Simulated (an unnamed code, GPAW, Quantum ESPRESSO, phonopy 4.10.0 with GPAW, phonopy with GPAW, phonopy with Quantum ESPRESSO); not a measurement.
## Si: vibrational entropy S against temperature, fitted and tested on a withheld row

System: Si, 1 Si in the cell, space group P6/mmm. Cell as run: a = 2.622, b = 2.622, c = 2.459 Å, angles 90.0, 90.0, 120.0°, 1 atoms.

Method: DFT LDA, scalar-relativistic, plane waves, GPAW PAW setups (phonopy 4.10.0 with GPAW 26.7.0). Settings shared by all rows: cutoff 500 eV, smearing width 0.1 eV, 5×5×5 k-mesh, own relaxed cell on, 3×3×3 supercell, displacement 0.01 Å, n displaced cells 1. These are harmonic frequencies at zero temperature: anharmonic shifts and linewidths and thermal expansion are left out. The q mesh stands for a supercell only 7.4 Å across, so branches between the solved wavevectors are rough. The structure comes from a database and need not be the phase that is stable at ambient conditions.

Harmonic thermodynamic functions per atom, summed by phonopy over a mesh off the zone centre; melting is ignored.

The table, with one value held back:

```
temperature (K)  vibrational entropy S (J/mol-atom/K)
              0                                  0.00
             50                                  1.41
            100                                  6.76
            200                                 18.09
            300                                 26.74
            400                                     ?
            500                                 38.67
            600                                 43.08
            700                                 46.83
            800                                 50.10
            900                                 53.00
           1000                                 55.60
```

Fit the rows given and predict the vibrational entropy S at temperature = 400 K.

**Law.** At high temperature the harmonic entropy is S = 3R [ln(T/θ₀) + 1] + b/T², with kθ₀ the geometric mean of ħω, so S − 3R ln T is a straight line in 1/T² (3R = 24.943 J/(mol K), T in K). Only rows from 300 K up are used. In symbols, S − 3R ln T = c0 + c1 (10⁴/T²), with vibrational entropy S in J/mol-atom/K.

**Fit.** Least squares on 7 rows: the means are 0.0338953 for 10⁴/T² and -116.421 for S − 3R ln T; the sums about the means are Sxx = 0.00758787 and Sxy = 0.0877536. So c1 = Sxy/Sxx = 11.565 and c0 = -116.421 − c1 × 0.0338953 = -116.813.

```
temperature (K)    10⁴/T²  S − 3R ln T  computed     fit  computed − fit
            300   0.11111    -115.5317     26.74  26.744          -0.004
            500      0.04    -116.3435     38.67  38.663           0.007
            600  0.027778    -116.4812     43.08  43.069           0.011
            700  0.020408    -116.5762     46.83  46.829           0.001
            800  0.015625    -116.6369     50.10  50.105          -0.005
            900  0.012346    -116.6749     53.00  53.005          -0.005
           1000      0.01    -116.7029     55.60  55.606          -0.006
```

The intercept is 3R (1 − ln θ₀), so θ₀ = exp(1 − c0/3R) = 294 K, or 204 cm⁻¹.

**Prediction.** At temperature = 400 K, 10⁴/T² = 0.0625, the fit gives S − 3R ln T = -116.0902, so the law predicts 33.357 J/mol-atom/K. The computed value is 33.37 J/mol-atom/K, 0.013 above the prediction (under 0.1 % of it). The row lies between fitted rows, so this is an interpolation.

Run time: 18 min on 4 MPI ranks of Intel Xeon at 2.50GHz (Skylake/Cascade Lake), shared host (GPAW, forces on displaced supercells, LDA, Si, 1 atom in the unit cell, k-mesh 5×5×5, supercell 3×3×3).

[Host names and launcher messages were left out of these logs when they were recorded.]

[Logs are printed without paths, hosts, clocks, repeated set-up lines and the standing remarks that a program may print on its own settings, such as how far it seeks lower states.]

[Hosts, paths, dates, database ids (printed as entryN), source tags and the programs' standing remarks are cut or masked in the printed files.]

[This study's Quantum ESPRESSO runs used version 7.5.]
